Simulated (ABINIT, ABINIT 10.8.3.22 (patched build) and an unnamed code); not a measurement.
## Excitons of LiF (P6_3mc): kernels and approximations

How far does the k mesh set the exciton binding of LiF (P6_3mc)?

Main program and level: ABINIT 10.8.3.22 (patched build) and the unnamed code; LDA and many-body steps on it, plane waves.

## 1. Set-up

It takes space group P6_3mc (No. 186, hexagonal). The conventional cell has a = 3.061 Å, b = 3.061 Å, c = 4.807 Å, α = 90.00°, β = 90.00°, γ = 120.00°. Nearest to Li lie 4 F at 1.85 to 1.86 Å. Nearest to F lie 4 Li at 1.85 to 1.86 Å. Farther neighbours and most contacts between anions are not listed.

The cell and positions are those that the Materials Project relaxed with its own functionals (PBE, PBE+U or r2SCAN), kept fixed. This is not the form that LiF usually takes at ambient conditions.

## 2. Empty states on the mesh, 3×3×2 mesh, 33 bands

This step: ABINIT 10.8.3.22 (patched build); DFT, LDA, plane waves, norm-conserving pseudopotentials.

The sums over transitions need many empty states on a uniform mesh; this step solves for them.

Contents of run.abi:

```
acell 3*1.0 Angstrom
rprim 
  3.060939817494 -0.000000000024 0.000000000000
  -1.530469908727 2.650851641417 0.000000000000
  0.000000000000 0.000000000000 4.807324570000
ntypat 2
znucl 3 9
natom 4
typat 1 1 2 2
xred 
  0.333333333333 0.666666666667 0.381154260000
  0.666666666667 0.333333333333 0.881154260000
  0.333333333333 0.666666666667 0.993843740000
  0.666666666667 0.333333333333 0.493843740000
pp_dirpath "pseudos"
pseudos "Li.upf, F.upf"
ecut 36
ngkpt 3 3 2
nshiftk 1
shiftk 0 0 0
kptopt 1
chksymbreak 0
iscf -2
irdden 1
istwfk *1
nband 33
nbdbuf 4
tolwfr 1e-09
nstep 60
prtvol 0
indata_prefix "in"
outdata_prefix "out"
tmpdata_prefix "tmp"
```

The run is started by

```console
$ abinit run.abi > log
```

Numbers of over 12 decimals in the logs are rounded to 6 here.

The log of the run:

```text
.Version 10.8.3.22 of ABINIT. v10.8.2 released Aug 2026.

 Symmetries : space group P6_3 m c (#186); Bravais hP (primitive hexag.)
[... echo of the input left out ...]
== DATASET  1 ==================================================================
-   mpi_nproc: 1, omp_nthreads: -1 (-1 if OMP is not activated)

--- !DatasetInfo
iteration_state: {dtset: 1, }
dimensions: {natom: 4, nkpt: 6, mband: 33, nsppol: 1, nspinor: 1, nspden: 1, mpw: 2730, }
cutoff_energies: {ecut:  36.0, pawecutdg:  -1.0, }
[...]
0.61217    0.63686    0.76606    0.79111    0.79111    0.89303    0.89303    0.92429
   1.04621    1.04621    1.05123    1.13156    1.14260    1.14260    1.21148    1.27372
   1.37949
 prteigrs : prtvol=0 or 1, do not print more k-points.

== END DATASET(S) ==============================================================
================================================================================

 -outvars: echo values of variables after computation  --------
            nband          33
             nkpt           6
          spgroup         186
 [... the other variables as echoed above ...]

 Calculation completed.
```

The job ended after 6.8 s (1 MPI rank of Arm Neoverse V1, shared host; peak memory 0.06 GiB).

Numbers from this step:

```yaml
gap: 7.629 eV
k_of_the_valence_top: 0, 0, 0
k_of_the_conduction_bottom: 0, 0, 0
least_direct_gap: 7.629 eV
k_points_computed: 6
lowest_point_of_the_top_converged_band_above_the_valence_top: 32.48 eV
```

On this mesh the gap is 7.629 eV.

The density comes from a self-consistent run that is not shown.

## 3. Screening, 3×3×2 mesh, 29 bands, screening to 98 eV

The RPA dielectric matrix is built and inverted for each q.

This step: RPA screening on LDA, plane waves, norm-conserving pseudopotentials.

Changes to run.abi since step 2:

```diff
@@ -22,10 +22,11 @@
 chksymbreak 0
-iscf -2
-irdden 1
 istwfk *1
-nband 33
-nbdbuf 4
-tolwfr 1e-09
-nstep 60
-prtvol 0
+occopt 1
+irdwfk 1
+optdriver 3
+nband 29
+ecuteps 3.6
+inclvkb 2
+awtr 1
+symchi 1
 indata_prefix "in"
```

The run is started by

```console
$ abinit run.abi > log
```

The log of the run:

```text
.Version 10.8.3.22 of ABINIT. v10.8.2 released Aug 2026.

 Symmetries : space group P6_3 m c (#186); Bravais hP (primitive hexag.)
[... echo of the input left out ...]
== DATASET  1 ==================================================================
-   mpi_nproc: 1, omp_nthreads: -1 (-1 if OMP is not activated)

--- !DatasetInfo
iteration_state: {dtset: 1, }
dimensions: {natom: 4, nkpt: 6, mband: 29, nsppol: 1, nspinor: 1, nspden: 1, mpw: 2730, }
cutoff_energies: {ecut:  36.0, pawecutdg:  -1.0, }
[...]
--------------------------------------------------------------------------------
[... chi0 elements left out ...]
 For q-point:  0.000010 0.000020 0.000030
  dielectric constant =   1.8447
  dielectric constant without local fields =   1.9110

  Average fulfillment of the sum rule on Im[epsilon] for q-point    1 :     26.01  [%]
[... wings left out ...]
  q-point number  2        q = ( 0.333333, 0.000000, 0.000000) [r.l.u.]
--------------------------------------------------------------------------------
[... chi0 elements left out ...]
  Average fulfillment of the sum rule on Im[epsilon] for q-point    2 :     34.07  [%]

 [... 4 further q-points ...]
```

Wall time 4.3 s (1 MPI rank); peak memory 0.11 GiB.

This step gave:

```yaml
eps_infinity_with_local_fields_on_this_mesh_along_the_program_s_q_direction: 1.845
the_same_without_local_fields: 1.911
plasma_frequency: 26.59 eV
plane_waves_in_the_screening_matrix: 97
```

Local fields lower ε∞ by 3 %. On a Γ-centred mesh this coarse the value itself is usually too large, while a short band sum pulls it down.

## 4. Self-energy, 3×3×2 mesh, 29 bands, screening to 98 eV

The self-energy is evaluated for the states that the input lists, and the levels follow from it, in one-shot runs by the linearised quasiparticle equation.

This step: G0W0 on LDA, plane waves, norm-conserving pseudopotentials.

Changes to run.abi since step 3:

```diff
@@ -25,8 +25,15 @@
 irdwfk 1
-optdriver 3
+optdriver 4
 nband 29
+gwcalctyp 0
+ecutsigx 36
+symsigma 1
+nkptgw 1
+kptgw 
+  0.0000000000 0.0000000000 0.0000000000
+bdgw 
+  8 12
 ecuteps 3.6
-inclvkb 2
-awtr 1
-symchi 1
+irdscr 1
+ppmodel 1
 indata_prefix "in"
```

The run is started by

```console
$ abinit run.abi > log
```

The log of the run:

```text
.Version 10.8.3.22 of ABINIT. v10.8.2 released Aug 2026.

 Symmetries : space group P6_3 m c (#186); Bravais hP (primitive hexag.)
[... echo of the input left out ...]
== DATASET  1 ==================================================================
-   mpi_nproc: 1, omp_nthreads: -1 (-1 if OMP is not activated)

--- !DatasetInfo
iteration_state: {dtset: 1, }
dimensions: {natom: 4, nkpt: 6, mband: 29, nsppol: 1, nspinor: 1, nspden: 1, mpw: 2730, }
cutoff_energies: {ecut:  36.0, pawecutdg:  -1.0, }
[...]
10  -2.751 -22.530 -30.170   4.819   0.825  -0.212 -24.857  -2.327  -5.078
       11   4.878  -9.847  -4.920  -2.297   0.901  -0.110  -7.479   2.368   7.246
       12   9.090 -12.247  -6.707  -2.132   0.886  -0.129  -9.229   3.018  12.108

== END DATASET(S) ==============================================================
================================================================================

 -outvars: echo values of variables after computation  --------
           etotal      0.0000000000E+00
            nband          29
             nkpt           6
          spgroup         186
 [... the other variables as echoed above ...]

 Calculation completed.
```

The job ended after 2.3 s (1 MPI rank; peak memory 0.11 GiB).

Numbers from this step:

- G0W0 gap on the points computed: 12.32 eV
- starting gap on the mesh: 7.629 eV
- k of the valence top: 0, 0, 0
- k of the conduction bottom: 0, 0, 0
- least direct G0W0 gap on the computed points: 12.32 eV

The gap on the mesh goes from 7.63 eV to 12.32 eV, a correction of +4.70 eV.

The gap opens by 4.695 eV; the next steps shift the empty bands rigidly by 4.695 eV.

## 5. Excitons

Light makes an electron and a hole together. The Bethe-Salpeter equation adds their screened attraction and their exchange, in a window of bands around the gap.

This step: Bethe-Salpeter equation on LDA with a scissors shift, plane waves, norm-conserving pseudopotentials.

Changes to run.abi since step 4:

```diff
@@ -25,15 +25,17 @@
 irdwfk 1
-optdriver 4
-nband 29
-gwcalctyp 0
-ecutsigx 36
-symsigma 1
-nkptgw 1
-kptgw 
-  0.0000000000 0.0000000000 0.0000000000
-bdgw 
-  8 12
+optdriver 99
+bs_calctype 1
+mbpt_sciss 4.695 eV
+bs_loband 5
+nband 12
+bs_exchange_term 1
+bs_coulomb_term 11
+bs_coupling 0
+bs_algorithm 1
+bs_freq_mesh 0 18 0.1 eV
+zcut 0.15 eV
 ecuteps 3.6
+ecutwfn 18
+inclvkb 2
 irdscr 1
-ppmodel 1
 indata_prefix "in"
```

The run is started by

```console
$ abinit run.abi > log
```

The log of the run:

```text
.Version 10.8.3.22 of ABINIT. v10.8.2 released Aug 2026.

 Symmetries : space group P6_3 m c (#186); Bravais hP (primitive hexag.)
[... echo of the input left out ...]
== DATASET  1 ==================================================================
-   mpi_nproc: 1, omp_nthreads: -1 (-1 if OMP is not activated)

--- !DatasetInfo
iteration_state: {dtset: 1, }
dimensions: {natom: 4, nkpt: 6, mband: 12, nsppol: 1, nspinor: 1, nspden: 1, mpw: 978, }
cutoff_energies: {ecut:  18.0, pawecutdg:  -1.0, }
electrons: {nelect:   2.00000000E+01, charge:   0.00000000E+00, occopt:   1.00000000E+00, tsmear:   1.00000000E-02, }

 Exciton: Calculation of dielectric properties by solving the Bethe-Salpeter equation
 in frequency domain and reciprocal space on a transitions basis set.
 Based on a program developed by L. Reining, V. Olevano, F. Sottile,
 S. Albrecht, and G. Onida. Incorporated in ABINIT by M. Giantomassi.

.Using double precision arithmetic ; gwpc =  8

[... cell and pseudopotentials left out ...]
--------------------------------------------------------------------------------

 ==== K-mesh for the wavefunctions ====
 Number of points in the irreducible wedge :     6
[... list of points left out ...]
 Together with 12 symmetry operations and time-reversal symmetry
 yields    18 points in the full Brillouin Zone.

 ==== Q-mesh for the screening function ====
 Number of points in the irreducible wedge :     6
[... list of points left out ...]
 Together with 12 symmetry operations and time-reversal symmetry
 yields    18 points in the full Brillouin Zone.

 vcoul_init : cutoff-mode = AUXILIARY_FUNCTION
 q-points for optical limit:   1
     1)      0.000010    0.000020    0.000030
 setmesh: FFT mesh size selected  =    18x   18x   30
          total number of points  =         9720

 ==== Fundamental parameters for the solution of the Bethe-Salpeter equation: ====
 Algorithm: Direct diagonalization.
 Dimension of the v, W matrices,  npweps  = 97
 Cutoff for the wavefunctions,    npwwfn  = 965
 Number of k-points in the IBZ,   nkibz   = 6
 Highest empty band included,     nband   = 12
 === Spin UP ===
 Number of resonant transitions          216
 Lowest occupied state                   5
 Highest occupied state                  10
 Lowest unoccupied state                 11
 Highest unoccupied state                12
 Minimum frequency [eV]           Emin    =   0.00
 Maximum frequency [eV]           Emax    =  18.00
 Frequency step [eV]              dE      =   0.10
 Lorentzian broadening [eV]       eta     =   0.15
 RPA L0 with KS energies and KS wavefunctions
 Scissors operator energy [eV] =          4.70
 Local fields effects (v term) included
 Excitonic effects (W term) included
 Full W_GG' included
 W is read from an external SCR file
 Resonant-only calculation (Hermitian case)

 Calculating epsilon_Macro(q-->0,w), along the following directions:
 q = (  0.797268  0.000000  0.000000) [r.l.u.]
 q = (  0.000000  0.797268  0.000000) [r.l.u.]
 q = (  0.000000  0.000000  1.445847) [r.l.u.]
 q = (  0.920606 -0.460303  0.000000) [r.l.u.]
 q = ( -0.000000  0.797268  0.000000) [r.l.u.]
 q = (  0.000000  0.000000  1.445847) [r.l.u.]
 Number of electrons calculated from density =   19.9578; Expected =   20.0000
 average of density, n =  0.075818
 r_s =    1.4657
 omega_plasma =   26.5609 [eV]

. Writing resonant excitonic Hamiltonian on file out_BSR; file size=   0.00 [Gb].
 Direct diagonalization of the resonant excitonic Hamiltonian, Matrix size= 216
. Using LAPACK sequential version.
 Excitonic eigenvalues in eV up to n=   32
   9.79816   9.91878   9.91897  10.18134  10.18159  11.74174  11.74341  11.74436
  11.75851  11.77175  11.77270  11.88974  11.89069  11.89529  11.89605  12.00485
  12.00723  12.01777  12.21479  12.21799  12.41551  12.41768  12.42118  12.49420
  12.49722  12.53076  12.53296  12.62638  12.63412  12.66245  12.73370  12.73578

 First excitonic eigenvalue=    9.80 [eV]
 Last  excitonic eigenvalue=   17.86 [eV]

 GW  direct gap      12.32  0.00 [eV]
 EXC direct gap       9.80  0.00 [eV]
 EXC binding energy   2.53  0.00 [eV]

 Excitonic eigenvalues up to the GW energy gap [eV]
  1 (  9.80  0.00)
  2 (  9.92  0.00)
  3 (  9.92  0.00)
  4 ( 10.18  0.00)
  5 ( 10.18  0.00)
  6 ( 11.74  0.00)
[...]
18 ( 12.02  0.00)
 19 ( 12.21  0.00)
 20 ( 12.22  0.00)

 Macroscopic dielectric function:
 omega [eV] <KS_RPA_nlf>  <GW_RPA_nlf>  <BSE>
   0.0000   1.4287   0.0000   1.2978   0.0000   1.3936   0.0000
   0.1000   1.4287   0.0001   1.2979   0.0000   1.3937   0.0001
   0.2000   1.4288   0.0002   1.2979   0.0001   1.3938   0.0002
   0.3000   1.4290   0.0004   1.2980   0.0001   1.3939   0.0003
   0.4000   1.4293   0.0005   1.2981   0.0002   1.3941   0.0004
   0.5000   1.4296   0.0006   1.2982   0.0002   1.3944   0.0005
   0.6000   1.4301   0.0007   1.2983   0.0002   1.3947   0.0005
   0.7000   1.4306   0.0008   1.2985   0.0003   1.3951   0.0006
   0.8000   1.4312   0.0010   1.2987   0.0003   1.3956   0.0007
   0.9000   1.4319   0.0011   1.2989   0.0003   1.3961   0.0008

 Writing KS-RPA macroscopic dielectric function without local fields to file: out_RPA_NLF_MDF
 Writing GW-RPA macroscopic dielectric function without local fields to file: out_GW_NLF_MDF
 Writing EXC Macroscopic dielectric function to file: out_EXC_MDF

== END DATASET(S) ==============================================================
================================================================================

 -outvars: echo values of variables after computation  --------
           etotal      0.0000000000E+00
            nband          12
             nkpt           6
          spgroup         186
 [... the other variables as echoed above ...]

 Calculation completed.
```

Run time: 4.6 s. Hardware: 1 MPI rank; peak memory 0.07 GiB.

Numbers from this step:

- direct gap of the transition levels: 12.32 eV
- transitions in the window: 216
- first strong exciton (over a fiftieth of the strongest listed): 9.798 eV
- lowest state: 9.798 eV
- binding of the lowest state below the direct gap: 2.526 eV
- Coulomb term of one mesh cell: 2.494 eV

The binding is 1.0 times the screened Coulomb term of one mesh cell (2.49 eV), so it is not shown settled.

The lowest state lies at 9.798 eV, 2.526 eV under the direct gap.

Lines within 3 meV are set at the lowest of them, and the highest group, which the list may cut short, is left out. Exciton lines, with heights relative to the strongest:

```tsv
position (eV)	lines merged	oscillator strength, relative
9.798	1	46
9.919	2	100
10.181	2	0.0
11.742	3	81
11.758	1	48
11.772	2	0.0
11.890	2	0.0
11.895	2	1.0
```

The ε₂ has structure finer than the step of the table below, so its rows give means over 0.5 eV, whole bins alone (the curve runs from 0 to 18 eV). Peaks (eV: height): BSE 9.90: 4.15, 11.80: 3.84, 12.50: 1.83, 13.30: 1.82, 15.90: 0.807; no electron-hole interaction 12.40: 1.15, 14.80: 1.87, 15.70: 5.74; Kohn-Sham, no shift 7.80: 1.16, 10.10: 1.90, 11.10: 5.81, 13.60: 1.62.

Mean over the three Cartesian directions of q; broadening 0.15 eV; transition window only. Limits: finite bands, cutoff and mesh; coarse k mesh; exciton not shown settled in the k mesh. Table of ε₂ by photon energy; means over each step:

```tsv
photon energy (eV)	BSE	no electron-hole interaction	Kohn-Sham, no shift
0.5	4.5e-4	1.9e-4	5.9e-4
1.0	9.0e-4	3.8e-4	0.00121
1.5	0.00140	5.8e-4	0.00186
2.0	0.00191	7.8e-4	0.00256
2.5	0.00250	0.00101	0.00339
3.0	0.00315	0.00122	0.00432
3.5	0.00391	0.00148	0.00547
4.0	0.00477	0.00176	0.00690
4.5	0.00588	0.00206	0.00879
5.0	0.00724	0.00240	0.0114
5.5	0.00896	0.00279	0.0153
6.0	0.0113	0.00327	0.0221
6.5	0.0145	0.00378	0.0364
7.0	0.0193	0.00441	0.0875
7.5	0.0269	0.00517	0.598
8.0	0.0407	0.00612	0.544
8.5	0.0705	0.00732	0.125
9.0	0.165	0.00893	0.167
9.5	0.993	0.0111	0.775
10.0	2.55	0.0144	1.42
10.5	0.400	0.0197	1.48
11.0	0.300	0.0299	4.00
11.5	1.68	0.0581	1.08
12.0	1.85	0.267	0.520
12.5	1.30	0.833	0.389
13.0	1.14	0.171	0.409
13.5	1.20	0.129	1.03
14.0	0.387	0.420	1.11
14.5	0.396	1.26	0.373
15.0	0.268	1.32	0.0926
15.5	0.469	3.06	0.0414
16.0	0.647	2.53	0.0260
16.5	0.289	0.561	0.0184
17.0	0.119	0.483	0.0140
17.5	0.0346	0.359	0.0110
```

## 6. Triplet (no exchange term)

Changes to run.abi since step 5:

```diff
@@ -30,3 +30,3 @@
 nband 12
-bs_exchange_term 1
+bs_exchange_term 0
 bs_coulomb_term 11
@@ -34,3 +34,3 @@
 bs_algorithm 1
-bs_freq_mesh 0 18 0.1 eV
+bs_freq_mesh 0 16 0.1 eV
 zcut 0.15 eV
```

The run is started by

```console
$ abinit run.abi > log
```

The log of the run:

```text
.Version 10.8.3.22 of ABINIT. v10.8.2 released Aug 2026.

 Symmetries : space group P6_3 m c (#186); Bravais hP (primitive hexag.)
[... echo of the input left out ...]
== DATASET  1 ==================================================================
-   mpi_nproc: 1, omp_nthreads: -1 (-1 if OMP is not activated)

--- !DatasetInfo
iteration_state: {dtset: 1, }
dimensions: {natom: 4, nkpt: 6, mband: 12, nsppol: 1, nspinor: 1, nspden: 1, mpw: 978, }
cutoff_energies: {ecut:  18.0, pawecutdg:  -1.0, }
electrons: {nelect:   2.00000000E+01, charge:   0.00000000E+00, occopt:   1.00000000E+00, tsmear:   1.00000000E-02, }

 Exciton: Calculation of dielectric properties by solving the Bethe-Salpeter equation
 in frequency domain and reciprocal space on a transitions basis set.
 Based on a program developed by L. Reining, V. Olevano, F. Sottile,
 S. Albrecht, and G. Onida. Incorporated in ABINIT by M. Giantomassi.

.Using double precision arithmetic ; gwpc =  8

[... cell and pseudopotentials left out ...]
--------------------------------------------------------------------------------

 ==== K-mesh for the wavefunctions ====
 Number of points in the irreducible wedge :     6
[... list of points left out ...]
 Together with 12 symmetry operations and time-reversal symmetry
 yields    18 points in the full Brillouin Zone.

 ==== Q-mesh for the screening function ====
 Number of points in the irreducible wedge :     6
[... list of points left out ...]
 Together with 12 symmetry operations and time-reversal symmetry
 yields    18 points in the full Brillouin Zone.

 vcoul_init : cutoff-mode = AUXILIARY_FUNCTION
 q-points for optical limit:   1
     1)      0.000010    0.000020    0.000030
 setmesh: FFT mesh size selected  =    18x   18x   30
[...]
average of density, n =  0.075818
 r_s =    1.4657
 omega_plasma =   26.5609 [eV]

. Writing resonant excitonic Hamiltonian on file out_BSR; file size=   0.00 [Gb].
 Direct diagonalization of the resonant excitonic Hamiltonian, Matrix size= 216
. Using LAPACK sequential version.
 Excitonic eigenvalues in eV up to n=   32
   9.73985   9.84777   9.84800  10.11108  10.11138  11.28981  11.67811  11.67905
  11.68459  11.72897  11.72995  11.87233  11.87311  11.87483  11.87574  11.99053
  11.99282  12.01413  12.18002  12.18335  12.28053  12.37976  12.38426  12.41259
  12.46452  12.46652  12.48977  12.51820  12.52036  12.57187  12.65998  12.69872

 First excitonic eigenvalue=    9.74 [eV]
 Last  excitonic eigenvalue=   17.75 [eV]

 GW  direct gap      12.32  0.00 [eV]
 EXC direct gap       9.74  0.00 [eV]
 EXC binding energy   2.58  0.00 [eV]

 Excitonic eigenvalues up to the GW energy gap [eV]
  1 (  9.74  0.00)
  2 (  9.85  0.00)
  3 (  9.85  0.00)
[...]
20 ( 12.18  0.00)
 21 ( 12.28  0.00)

 Macroscopic dielectric function:
 omega [eV] <KS_RPA_nlf>  <GW_RPA_nlf>  <BSE>
   0.0000   1.4287   0.0000   1.2978   0.0000   1.3985   0.0000
   0.1000   1.4287   0.0001   1.2979   0.0000   1.3985   0.0001
   0.2000   1.4288   0.0002   1.2979   0.0001   1.3986   0.0002
[...]
0.8000   1.4312   0.0010   1.2987   0.0003   1.4005   0.0008
   0.9000   1.4319   0.0011   1.2989   0.0003   1.4010   0.0009

 Writing KS-RPA macroscopic dielectric function without local fields to file: out_RPA_NLF_MDF
 Writing GW-RPA macroscopic dielectric function without local fields to file: out_GW_NLF_MDF
 Writing EXC Macroscopic dielectric function to file: out_EXC_MDF

== END DATASET(S) ==============================================================
================================================================================

 -outvars: echo values of variables after computation  --------
           etotal      0.0000000000E+00
            nband          12
             nkpt           6
          spgroup         186
 [... the other variables as echoed above ...]

 Calculation completed.
```

Wall time 4.7 s (1 MPI rank); peak memory 0.07 GiB.

The lowest triplet lies at 9.740 eV; without spin-orbit coupling triplets are dark, so no spectrum is read.

[end of part 1 of 3]

[Paths, hosts, dates, memory and timing lines, banners, echoed tables and standing remarks are left out of the program output.]

[Logs are printed without paths, hosts, clocks, repeated set-up lines and the standing remarks that a program may print on its own settings, such as how far it seeks lower states.]

[Runs of the session that timed out or met a known fault of the program may be left out.]

[Hosts, paths, dates, database ids (printed as entryN), source tags and the programs' standing remarks are cut or masked in the printed files.]

[G0W0 gaps are taken among the corrected bands and points alone; a level outside them can change the order at an edge.]

[Where the unnamed code stands beside ABINIT at settings called matched, ABINIT's density can come from a denser mesh and the files from another edition; pairs whose starting gaps differed by over 0.03 eV were left out, so agreement reads better than it is.]
